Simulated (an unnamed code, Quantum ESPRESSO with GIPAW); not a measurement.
**27Al and 15N NMR of AlN, calculated**

Wanted: NMR shieldings for each site of AlN.

Calculated with Quantum ESPRESSO with GIPAW 8.0dev (patched build); DFT, PBE, plane-wave PAW (pslibrary 1.0.0 recipes), scalar-relativistic, GIPAW; a patched development version of the program.

**1. Starting point**

It takes space group Fm-3m (No. 225, cubic). The conventional cell has a = 3.956 Å, b = 3.956 Å, c = 3.956 Å, α = 90.00°, β = 90.00°, γ = 90.00°. Nearest to Al lie 6 N at 1.98 Å. Nearest to N lie 6 Al at 1.98 Å. Farther neighbours and most contacts between anions are not listed.

The cell is an entry of the Crystallography Open Database; it need not be the form that is stable at ambient conditions. A first single point, before any relaxation, gave a pressure of 25.6 GPa: the cell is smaller than this functional's rest cell, or its bonds as refined are short, so it may be a high-pressure form.

A relaxation of the atoms beforehand (unnamed code) moved none by more than 0.003 Å.

**2. Self-consistent run**

First the ground state. The response equations take the occupied wavefunctions as exact, so conv_thr is set much tighter than for an energy. No empty states are asked for: the response is solved without them. The mesh has a spacing of 0.31 Å⁻¹ at most. The PAW files were made with ld1.x from the pslibrary 1.0.0 recipes, with GIPAW reconstruction switched on.

scf.in reads:

```
&control
  calculation = 'scf'
  prefix = 'x'
  outdir = './tmp/'
  pseudo_dir = './'
/
&system
  ibrav = 0
  nat = 2
  ntyp = 2
  ecutwfc = 55
  ecutrho = 340
  nbnd = 4
/
&electrons
  conv_thr = 1.0d-10
  mixing_beta = 0.7
  electron_maxstep = 100
/
ATOMIC_SPECIES
  Al 26.982 Al.pbe-n-kjpaw_psl.1.0.0-gipaw.UPF
  N 14.007 N.pbe-n-kjpaw_psl.1.0.0-gipaw.UPF
CELL_PARAMETERS angstrom
  0.00000000 1.97800000 1.97800000
  1.97800000 0.00000000 1.97800000
  1.97800000 1.97800000 0.00000000
ATOMIC_POSITIONS crystal
  Al 0.00000000 0.00000000 0.00000000
  N 0.50000000 0.50000000 0.50000000
K_POINTS automatic
  9 9 9 0 0 0
```

Started as:

```console
> mpirun -np 2 pw.x -nk 2 -in scf.in > scf.out
```

What it wrote:

```text
using ibrav=0 with symmetry is DISCOURAGED, use correct ibrav instead

     bravais-lattice index     =            0
     lattice parameter (alat)  =       5.2862  a.u.
     unit-cell volume          =     104.4493 (a.u.)^3
     number of atoms/cell      =            2
     number of atomic types    =            2
     number of electrons       =         8.00
     number of Kohn-Sham states=            4
     kinetic-energy cutoff     =      55.0000  Ry
     charge density cutoff     =     340.0000  Ry
     scf convergence threshold =      1.0E-10
     mixing beta               =       0.7000
     number of iterations used =            8  plain     mixing
     Exchange-correlation= SLA-PW-PBX-PBC
                           (   1   4   3   4   0   0   0)
[...]
Al                3.00    26.98200     Al( 1.00)
     N                 5.00    14.00700     N ( 1.00)

     48 Sym. Ops., with inversion, found
[...]
number of k points=    35
[...]
Dense  grid:    11017 G-vectors     FFT dimensions: (  32,  32,  32)

     Smooth grid:     5769 G-vectors     FFT dimensions: (  25,  25,  25)

     Initial potential from superposition of free atoms

     starting charge       7.9977, renormalised to       8.0000
     Starting wfcs are    8 randomized atomic wfcs

     Self-consistent Calculation

     iteration #  1     ecut=    55.00 Ry     beta= 0.70
     Davidson diagonalization with overlap
     ethr =  1.00E-02,  avg # of iterations =  2.0

     total energy              =     -67.70602928 Ry
     estimated scf accuracy    <       0.44329234 Ry

     iteration #  2     ecut=    55.00 Ry     beta= 0.70
     Davidson diagonalization with overlap
     ethr =  5.54E-03,  avg # of iterations =  2.0

     total energy              =     -67.86210681 Ry
     estimated scf accuracy    <       0.20551481 Ry

     iteration #  3     ecut=    55.00 Ry     beta= 0.70
     Davidson diagonalization with overlap
     ethr =  2.57E-03,  avg # of iterations =  2.0

     total energy              =     -67.88988931 Ry
     estimated scf accuracy    <       0.00424539 Ry

[...]
total energy              =     -67.89297155 Ry
[...]
iteration # 17     ecut=    55.00 Ry     beta= 0.70
     Davidson diagonalization with overlap
     ethr =  1.60E-11,  avg # of iterations =  1.0

     total energy              =     -67.89297155 Ry
     estimated scf accuracy    <          4.8E-09 Ry

     iteration # 18     ecut=    55.00 Ry     beta= 0.70
     Davidson diagonalization with overlap
     ethr =  1.60E-11,  avg # of iterations =  2.1

     End of self-consistent calculation
     [one-electron energies left out]

!    total energy              =     -67.89297155 Ry
     total all-electron energy =      -595.334541 Ry
     estimated scf accuracy    <          4.9E-11 Ry

     The total energy is the sum of the following terms:
     one-electron contribution =       4.33663809 Ry
     hartree contribution      =       4.41158283 Ry
     xc contribution           =      -8.76889008 Ry
     ewald contribution        =     -25.22517899 Ry
     one-center paw contrib.   =     -42.64712340 Ry

     convergence has been achieved in  18 iterations
[...]
JOB DONE.
```

It took 15 s on 2 MPI ranks of Arm Neoverse N1, shared host; peak memory 0.24 GiB; 30 s of CPU time.

It converged in 18 cycles to an estimated accuracy of 5e-11 Ry, on 35 irreducible k-points.

**3. GIPAW: job nmr**

A uniform field breaks periodicity, so gipaw.x applies it as a wave of small q and takes the limit. It solves for the first-order states, builds the induced current and gets the field at each nucleus by Biot–Savart; the PAW spheres add what the smooth waves miss near the nuclei. pawproj makes the reconstruction use the PAW data sets' own projectors.

nmr.in reads:

```
&inputgipaw
  job = 'nmr'
  prefix = 'x'
  tmp_dir = './tmp/'
  restart_mode = 'from_scratch'
  verbosity = 'low'
  q_gipaw = 0.01
  spline_ps = .true.
  conv_threshold = 1.0d-14
  use_nmr_macroscopic_shape = .true.
  pawproj(1) = .true.
  pawproj(2) = .true.
/
```

Started as:

```console
> mpirun -np 2 gipaw.x -in nmr.in > nmr.out
```

What it wrote:

```text
[banner, memory and clock lines left out]
[a note of our patched build left out]

     Parallelizing q-star over 1 images

     IMPORTANT: XC functional enforced from input :
     Exchange-correlation= PBE
                           (   1   4   3   4   0   0   0)
     Any further DFT definition will be discarded
     Please, verify this is what you really want
[...]
alpha_pv=     36.3747 eV

     spline_ps is .false., expect some extrapolation errors

     q-space interpolation up to    66.00 Rydberg

     GIPAW job: nmr
     NMR macroscopic correction: yes
             0.6667          0.0000          0.0000
             0.0000          0.6667          0.0000
             0.0000          0.0000          0.6667
[...]
Computing the magnetic susceptibility     isolve=0    ethr=  0.1000E-13
     Starting from scratch
     k-point #    1 of    35      pool #  1    cpu time:       1.5
[...]
End of magnetic susceptibility calculation

     f-sum rule (1st term):
            -7.8474         -0.0000          0.0000
            -0.0000         -7.8474         -0.0000
             0.0000         -0.0000         -7.8474

     f-sum rule (2nd term):
            -0.1195         -0.0000          0.0000
            -0.0000         -0.1195         -0.0000
             0.0000         -0.0000         -0.1195

     f-sum rule (should be    -7.9626):
            -7.9669         -0.0000          0.0000
            -0.0000         -7.9669         -0.0000
             0.0000         -0.0000         -7.9669

[... susceptibilities left out ...]
     Contributions to the NMR chemical shifts: -------------------------------

     Macroscopic shape contribution in ppm:                   11.04
            11.0364          0.0000          0.0000
             0.0000         11.0364          0.0000
             0.0000          0.0000         11.0364

     Core contribution in ppm:

     Atom  1  Al  pos: (  0.000000  0.000000  0.000000)  core sigma:         766.76
     Atom  2  N   pos: (  0.707107  0.707107  0.707107)  core sigma:         235.78

     Bare contribution in ppm:

     Atom  1  Al  pos: (  0.000000  0.000000  0.000000)  bare sigma:         -20.57
[...]
Atom  2  N   pos: (  0.707107  0.707107  0.707107)  bare sigma:          13.09
[...]
Diamagnetic contribution in ppm:

     Atom  1  Al  pos: (  0.000000  0.000000  0.000000)  dia sigma:           2.43
[...]
Atom  2  N   pos: (  0.707107  0.707107  0.707107)  dia sigma:           6.94
[...]
Paramagnetic contribution in ppm:

     Atom  1  Al  pos: (  0.000000  0.000000  0.000000)  para sigma:        -186.55
[...]
Atom  2  N   pos: (  0.707107  0.707107  0.707107)  para sigma:         -69.47
[...]
Paramagnetic US occ-occ contribution in ppm:

     Atom  1  Al  pos: (  0.000000  0.000000  0.000000)  para_oo sigma:          -0.84
[...]
Atom  2  N   pos: (  0.707107  0.707107  0.707107)  para_oo sigma:          -0.22
[...]
Paramagnetic US L_R Q_R contribution in ppm:

     Atom  1  Al  pos: (  0.000000  0.000000  0.000000)  para_lq sigma:           3.86
[...]
Atom  2  N   pos: (  0.707107  0.707107  0.707107)  para_lq sigma:         -49.45
[...]
Total NMR chemical shifts in ppm: ---------------------------------------
     (adopting the Simpson convention for anisotropy and asymmetry)-----------

     Atom  1  Al  pos: (  0.000000  0.000000  0.000000)  Total sigma:         576.13
           576.1323         -0.0000          0.0000
             0.0000        576.1323          0.0000
             0.0000          0.0000        576.1323

     Al      1    anisotropy:      0.00    eta:    0.0000
[...]
Atom  2  N   pos: (  0.707107  0.707107  0.707107)  Total sigma:         147.70
           147.7050          0.0000         -0.0000
            -0.0000        147.7050         -0.0000
            -0.0000         -0.0000        147.7050

     N       2    anisotropy:     -0.00    eta:    0.0000
[...]
```

Elapsed: 34 s, on 2 MPI ranks; peak memory 0.12 GiB.

The f-sum rule is met to 0.0043 of 8.0 (0.05 %). Converged shieldings require that this miss be small, but a small miss does not prove them.

From the symmetric part of each tensor, with principal values σ11 ≤ σ22 ≤ σ33: σ_iso is their mean, the span is σ33 − σ11 and the skew 3(σ_iso − σ22)/span. (gipaw.x prints an anisotropy in another convention.)

| site | atom no. | atoms in cell | σ_iso (ppm) | span (ppm) | skew |
| --- | --- | --- | --- | --- | --- |
| Al | 1 | 1 | 565.1 | 0.0 | - |
| N | 2 | 1 | 136.7 | 0.0 | - |

The printed totals hold a macroscopic shape term of 11.0 ppm, which is taken off the shieldings here and below (some reference lines add a sphere's term back, as they say). It is the term of a spherical sample, from the valence susceptibility, a rough estimate, since the susceptibility converges slowly and lacks part of the PAW terms. Differences within the crystal don't depend on it, but shieldings of different compounds can't be compared to better than a few ppm without it.

Al and N sit on cubic site symmetry, where the tensor must be isotropic.

The quadrupolar nuclei (27Al and 14N) sit on sites where the field gradient vanishes by symmetry, so they have no quadrupolar coupling.

**4. Sites, surroundings and shifts**

Covalently bonded atoms count as neighbours within 1.18 times the sum of their radii. Otherwise a cation's neighbours lie within 1.2 times its shortest bond (1.3 for large cations, each anion's radius taken off where they differ), and an anion's are the cations that count it.

| site | atom no. | atoms in cell | surroundings | bonds (Å) | σ_iso (ppm) |
| --- | --- | --- | --- | --- | --- |
| Al | 1 | 1 | AlN6 | 1.978 | 565.1 |
| N | 2 | 1 | bound to Al6 | 1.978 | 136.7 |

**5. Other settings and structures**

Each row names what was changed: another cutoff tests the basis; another functional shows how far the paramagnetic term hangs on the exchange-correlation form; another mesh tests the sampling of the zone.

Changes of σ_iso (ppm) against the run above (PBE, cutoffs 55 and 340 Ry, mesh 9×9×9, 96 s). Times are CPU times of pw.x and gipaw.x together, on 2 MPI ranks of Arm Neoverse N1, shared host; on a shared host they are rough. A run is marked as doubtful where the f-sum miss passes 0.015 electrons, or that much for each three atoms in larger cells (with Tl, Pb, Hg, Bi or Sn a third of that, or a mesh spacing over 0.26 Å⁻¹), or where the susceptibility is unphysically large.

| run | CPU time | f-sum miss | Al | N |
| --- | --- | --- | --- | --- |
| cutoffs 45 and 340 Ry (coarse on purpose) | 89 s | 0.0035 | +0.0 | -0.2 |
| BLYP | 96 s | 0.0033 | -6.3 | +6.8 |
| cutoffs 35 and 340 Ry (coarse on purpose) | 54 s | 0.0028 | -0.1 | +0.2 |
| mesh 5×5×5 (marked) | 46 s | 0.21 | -13.4 | -4.0 |

The largest move is -13.4 ppm, on Al, from mesh 5×5×5.

**6. Outcome**

| Quantity | Value |
| --- | --- |
| 27Al shielding without shape term | 565.1 ppm |
| 15N shielding without shape term | 136.7 ppm |

**Reading.** 27Al has one site (AlN6), with isotropic shielding 565.1 ppm (shape term left out). A shift needs a reference, δ = σ_ref − σ, fixed on measured compounds; for 27Al of this kind at this level too few were at hand, or they scattered too widely about a line, so none is given. A finer mesh and a higher cutoff were not carried through on these files. The cheaper run with cutoffs 35 and 340 Ry takes about 55 % of the time and is off by 0.11 ppm on Al, and by 0.22 ppm at most. The largest change with the functional is 6.8 ppm in absolute shielding; part of that drops out once each functional has its own reference line. This build of gipaw.x prints that it is not audited and that its numbers are no references by themselves. It also reports spline_ps as false although the input sets it; why was not traced.

[Banner, clock, file and message-heading lines were taken out of the pw.x and gipaw.x logs.]

[Logs are printed without paths, hosts, clocks, repeated set-up lines and the standing remarks that a program may print on its own settings, such as how far it seeks lower states.]

[Hosts, paths, dates, database ids (printed as entryN), source tags and the programs' standing remarks are cut or masked in the printed files.]

[Where no reference line passes its bar on scatter, no shift is given, so a measured shift of this compound may stand uncompared.]
